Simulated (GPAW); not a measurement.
# Optical response of GaAs

Wanted: where GaAs starts to absorb, how strongly, and its refractive index.

Program: GPAW 26.7.0. Level of theory: DFT, PBE, plane-wave PAW (GPAW data sets), scalar-relativistic, RPA, optical limit. Results are calculated unless marked as measured.

Most raw output is cut from this account.

### 1. The starting structure

The structure is cubic, space group F-43m (No. 216). Conventional cell: a = 5.654 Å, b = 5.654 Å, c = 5.654 Å, α = 90.00°, β = 90.00°, γ = 90.00°. As has 4 Ga at 2.45 Å nearest. Nearest to Ga lie 4 As at 2.45 Å. Farther neighbours are not listed.

### 2. Ground state

The self-consistent density comes first; it also tells whether there is a gap, which decides the occupations and the need for a Drude term.

This step: DFT, PBE, plane-wave PAW (GPAW data sets), scalar-relativistic, ground state (GPAW 26.7.0).

File gs.py:

```python
from ase import Atoms
from ase.dft.bandgap import bandgap
from gpaw import GPAW, PW, FermiDirac

atoms = Atoms(['As', 'Ga'],
              cell=[[0.000000000000, 2.826850000000, 2.826850000000],
                    [2.826850000000, 0.000000000000, 2.826850000000],
                    [2.826850000000, 2.826850000000, 0.000000000000]],
              scaled_positions=[[0.750000000000, 0.750000000000, 0.750000000000],
                                [0.000000000000, 0.000000000000, 0.000000000000]],
              pbc=[True, True, True])
atoms.calc = GPAW(mode=PW(500), xc='PBE', kpts={'size': (8, 8, 8), 'gamma': True},
                  occupations=FermiDirac(0.05), maxiter=150, txt='gs.txt')
print('energy (eV)', atoms.get_potential_energy())
print('Fermi level (eV)', atoms.calc.get_fermi_level())
print('valence electrons', atoms.calc.get_number_of_electrons())
print('gap (eV)', bandgap(atoms.calc, output=None)[0])
print('direct gap (eV)', bandgap(atoms.calc, direct=True, output=None)[0])
atoms.calc.write('gs.gpw')
```

Launch:

```sh
$ OMP_NUM_THREADS=1 python gs.py
```

It took 6.5 s on 1 thread of Arm Neoverse V1, shared host; peak memory 0.13 GiB.

Numbers from this step:

- energy: -8.229 eV
- Fermi energy: 5.244 eV
- gap on the k-mesh: 0.5867 eV
- direct gap on the mesh: 0.5867 eV
- electrons: 8

There is a gap, 0.59 eV on this mesh (points off the mesh can give less), so no carriers' term is needed.

### 3. Bands for the response

The response needs many more empty bands than the density does.

This step: DFT, PBE, plane-wave PAW (GPAW data sets), scalar-relativistic, bands at fixed density (GPAW 26.7.0).

File nscf.py:

```python
from ase.dft.bandgap import bandgap
from gpaw import GPAW, FermiDirac

calc = GPAW('gs.gpw').fixed_density(kpts={'size': (14, 14, 14), 'gamma': True}, nbands=49, convergence={'bands': 43},
                                    occupations=FermiDirac(0.001), txt='nscf.txt')
print('gap (eV)', bandgap(calc, output=None)[0])
print('direct gap (eV)', bandgap(calc, direct=True, output=None)[0])
print('top band over the Fermi level (eV)', min(calc.get_eigenvalues(kpt=k)[42] for k in range(len(calc.get_ibz_k_points()))) - calc.get_fermi_level())
calc.write('full.gpw', mode='all')
```

Launch:

```sh
$ OMP_NUM_THREADS=1 python nscf.py
```

Elapsed: 2.6 min, on 1 thread; peak memory 0.25 GiB.

### 4. Dielectric function, RPA

Transitions between filled and empty bands, summed over the zone, give the optical response, so mesh, band count and broadening shape it.

The induced potential is part of this response.

This step: DFT, PBE, plane-wave PAW (GPAW data sets), scalar-relativistic, RPA, optical limit (GPAW 26.7.0).

File df.py:

```python
from gpaw.response.df import DielectricFunction

df = DielectricFunction('full.gpw', frequencies={'type': 'nonlinear', 'domega0': 0.03, 'omega2': 8},
                        ecut=60,
                        eta=0.2,
                        nbands=43,
                        txt='df.txt')
for direction in ['x']:
    df.get_dielectric_function(xc='RPA', direction=direction, filename=f'df_{direction}.csv')
```

Launch:

```sh
$ OMP_NUM_THREADS=1 python df.py
```

Run time: 13 s. Hardware: 1 thread; peak memory 0.28 GiB.

This step gave:

- electronic dielectric constant ε∞, mean over x, y and z (by symmetry where fewer were run): 13.62
- centre of weight of the strongest loss peak in the window: 16.46 eV

Some rows of df_x.csv (energy; Re and Im without local fields; Re and Im with them):

```text
0.000000, 14.984427, -0.000000, 13.622522, 0.000000
0.619237, 13.850202, 3.056949, 12.446592, 3.002604
1.279498, 15.556448, 2.818569, 13.930418, 2.634937
1.984998, 17.522953, 7.646796, 15.554198, 6.881169
2.740552, 12.352236, 11.339027, 10.664044, 10.027308
3.551683, 10.832519, 13.190648, 8.798592, 11.009303
4.424758, -1.465602, 20.204488, 0.856616, 17.642713
5.367152, -4.282115, 8.783235, -3.688772, 7.946861
6.387465, -5.767680, 6.419187, -4.446500, 6.537483
7.495775, -3.411777, 3.281194, -2.825661, 3.201549
8.703980, -2.333104, 2.355345, -1.754533, 2.205128
10.026223, -1.817119, 1.238819, -1.528453, 1.384036
11.479449, -1.199757, 0.770832, -1.011249, 0.913176
13.084136, -0.602371, 0.497355, -0.481907, 0.517080
14.865263, -0.253850, 0.339273, -0.119924, 0.389802
16.853625, 0.007326, 0.218283, 0.128246, 0.287715
19.087623, 0.245179, 0.141645, 0.303241, 0.202789
21.615770, 0.418631, 0.097400, 0.465982, 0.133003
24.500258, 0.537739, 0.065514, 0.579749, 0.116217
27.822136, 0.645150, 0.040039, 0.649330, 0.093203
31.689054, 0.733625, 0.027057, 0.729475, 0.048496
```

Sum at mesh points, not converged in k; values under the direct gap are tails of Lorentzian lines. Im ε, E ∥ x against photon energy; read off at these points:

photon energy (eV), Im ε, E ∥ x and a bar:
```
      0.0        0.0 
      0.6        3.0 #####
      2.0        7.1 ###########
      4.0       14.7 ########################
      4.3       18.7 ##############################
      6.0        7.9 #############
      8.0        2.7 ####
     10.0        1.4 ##
     12.0        0.7 #
     14.0        0.5 #
     16.0        0.3 #
     18.0        0.2 
     20.0        0.2 
     22.0        0.1 
     24.0        0.1 
     26.0        0.1 
     28.0        0.1 
     30.0        0.1 
     32.0        0.0 
     34.0        0.1 
     36.0        0.0
```

Sum at mesh points, not converged in k. The reflectivity at normal incidence, E ∥ x by photon energy; read off at these points:

photon energy (eV), reflectivity at normal incidence, E ∥ x (%) and a bar:
```
      0.0       32.9 #################
      1.0       31.7 #################
      2.0       38.2 ####################
      3.0       37.1 ####################
      4.0       43.1 #######################
      5.0       54.4 #############################
      6.0       46.8 #########################
      6.7       56.7 ##############################
      7.0       54.0 #############################
      8.0       51.0 ###########################
      9.0       46.8 #########################
     10.0       49.6 ##########################
     11.0       46.9 #########################
     12.0       47.4 #########################
     13.0       44.4 #######################
     14.0       35.0 ##################
     15.0       29.5 ################
     16.0       22.8 ############
     17.0       15.4 ########
     18.0       12.8 #######
     19.0        8.5 ####
     20.0        6.2 ###
     21.0        4.8 ##
     22.0        3.5 ##
     23.0        2.7 #
     24.0        2.1 #
     25.0        1.8 #
     26.0        1.6 #
     27.0        1.3 
     28.0        1.2 
     29.0        1.1 
     30.0        0.8 
     31.0        0.7 
     32.0        0.6 
     33.0        0.5 
     34.0        0.5 
     35.0        0.5 
     36.0        0.4
```

Sum at mesh points, not converged in k; values under the direct gap are tails of Lorentzian lines. The loss function −Im 1/ε at q → 0, E ∥ x by energy loss; read off at these points:

| energy loss (eV) | loss function −Im 1/ε at q → 0, E ∥ x |
| --- | --- |
| 0.0 | 0 |
| 1.0 | 0.00881 |
| 2.0 | 0.0243 |
| 3.0 | 0.0541 |
| 4.0 | 0.0492 |
| 5.0 | 0.0752 |
| 6.0 | 0.114 |
| 7.0 | 0.146 |
| 8.0 | 0.196 |
| 9.0 | 0.269 |
| 10.0 | 0.321 |
| 11.0 | 0.436 |
| 12.0 | 0.602 |
| 13.0 | 0.979 |
| 14.0 | 1.62 |
| 15.0 | 2.46 |
| 16.0 | 2.99 |
| 16.2 | 3.15 |
| 17.0 | 2.77 |
| 18.0 | 2.43 |
| 19.0 | 1.56 |
| 20.0 | 0.989 |
| 21.0 | 0.727 |
| 22.0 | 0.550 |
| 23.0 | 0.427 |
| 24.0 | 0.338 |
| 25.0 | 0.322 |
| 26.0 | 0.267 |
| 27.0 | 0.227 |
| 28.0 | 0.209 |
| 29.0 | 0.144 |
| 30.0 | 0.116 |
| 31.0 | 0.109 |
| 32.0 | 0.0878 |
| 33.0 | 0.0836 |
| 34.0 | 0.0971 |
| 35.0 | 0.0865 |
| 36.0 | 0.0549 |

Sum at mesh points, not converged in k; values under the direct gap are tails of Lorentzian lines. Table of Im ε, E ∥ x by photon energy; read off at these points:

| photon energy (eV) | without local fields | with local fields |
| --- | --- | --- |
| 0.0 | 0 | 0 |
| 1.0 | 1.53 | 1.44 |
| 2.0 | 7.87 | 7.08 |
| 3.0 | 11.6 | 10.3 |
| 4.0 | 19.2 | 14.7 |
| 4.2 | 22.7 | 18.1 |
| 4.3 | 22.4 | 18.7 |
| 5.0 | 12.1 | 11.5 |
| 6.0 | 8.92 | 7.94 |
| 7.0 | 3.79 | 3.69 |
| 8.0 | 2.72 | 2.71 |
| 9.0 | 2.03 | 2.09 |
| 10.0 | 1.25 | 1.41 |
| 11.0 | 0.941 | 1.09 |
| 12.0 | 0.649 | 0.741 |
| 13.0 | 0.499 | 0.525 |
| 14.0 | 0.431 | 0.470 |
| 15.0 | 0.329 | 0.377 |
| 16.0 | 0.261 | 0.334 |
| 17.0 | 0.213 | 0.286 |
| 18.0 | 0.163 | 0.249 |
| 19.0 | 0.140 | 0.199 |
| 20.0 | 0.114 | 0.153 |
| 21.0 | 0.0934 | 0.138 |
| 22.0 | 0.0871 | 0.134 |
| 23.0 | 0.0773 | 0.122 |
| 24.0 | 0.0724 | 0.114 |
| 25.0 | 0.0567 | 0.118 |
| 26.0 | 0.0433 | 0.102 |
| 27.0 | 0.0457 | 0.0950 |
| 28.0 | 0.0375 | 0.0896 |
| 29.0 | 0.0286 | 0.0645 |
| 30.0 | 0.0304 | 0.0578 |
| 31.0 | 0.0278 | 0.0554 |
| 32.0 | 0.0270 | 0.0478 |
| 33.0 | 0.0269 | 0.0481 |
| 34.0 | 0.0232 | 0.0566 |
| 35.0 | 0.0187 | 0.0503 |
| 36.0 | 0.0144 | 0.0329 |

At chosen wavelengths:

| wavelength (nm) | n | k | R (%) | 1/α |
| --- | --- | --- | --- | --- |
| 1550 | 3.45 | 0.265 | 30.6 | 466 nm |
| 1064 | 3.69 | 0.255 | 33.1 | 332 nm |
| 800 | 3.73 | 0.417 | 33.8 | 153 nm |
| 365 | 3.42 | 1.576 | 37.9 | 18 nm |
| 308 | 3.64 | 2.068 | 43.6 | 12 nm |
| 248 | 1.98 | 2.909 | 54.4 | 6.8 nm |
| 193 | 1.27 | 2.473 | 54.9 | 6.2 nm |

Below the direct gap, k and the depth come from the tails of the Lorentzian lines, not from transitions.

Rows near the edge hang on the gap, which this functional as a rule makes too small, and phonon-assisted absorption is left out.

### 5. Results

```json
{"electronic dielectric constant ε∞, mean over x, y and z (by symmetry where fewer were run) (RPA)": "13.6", "centre of weight of the strongest loss peak in the window, first axis": "16.5 eV"}
```

At this level (PBE, RPA) GaAs has ε∞ = 13.6 and n = 3.45 at 1550 nm. On the mesh the gap is 0.59 eV and the least direct gap 0.59 eV. Local fields change the static value along x from 14.98 to 13.62 (-9 %). Excitons and phonon-assisted transitions are missing; PBE gaps are as a rule too small, which pulls the onset down and ε∞ up. The sum runs over mesh points 0.14 Å⁻¹ apart with no interpolation, so peaks are partly noise of the mesh; over so small a direct gap single mesh points weigh heavily, so ε∞, n and their changes from run to run can be far off.

[Machine, clock and banner lines and Python warnings are left out of the logs.]

[Logs are printed without paths, hosts, clocks, repeated set-up lines and the standing remarks that a program may print on its own settings, such as how far it seeks lower states.]

[Hosts, paths, dates, database ids (printed as entryN), source tags and the programs' standing remarks are cut or masked in the printed files.]
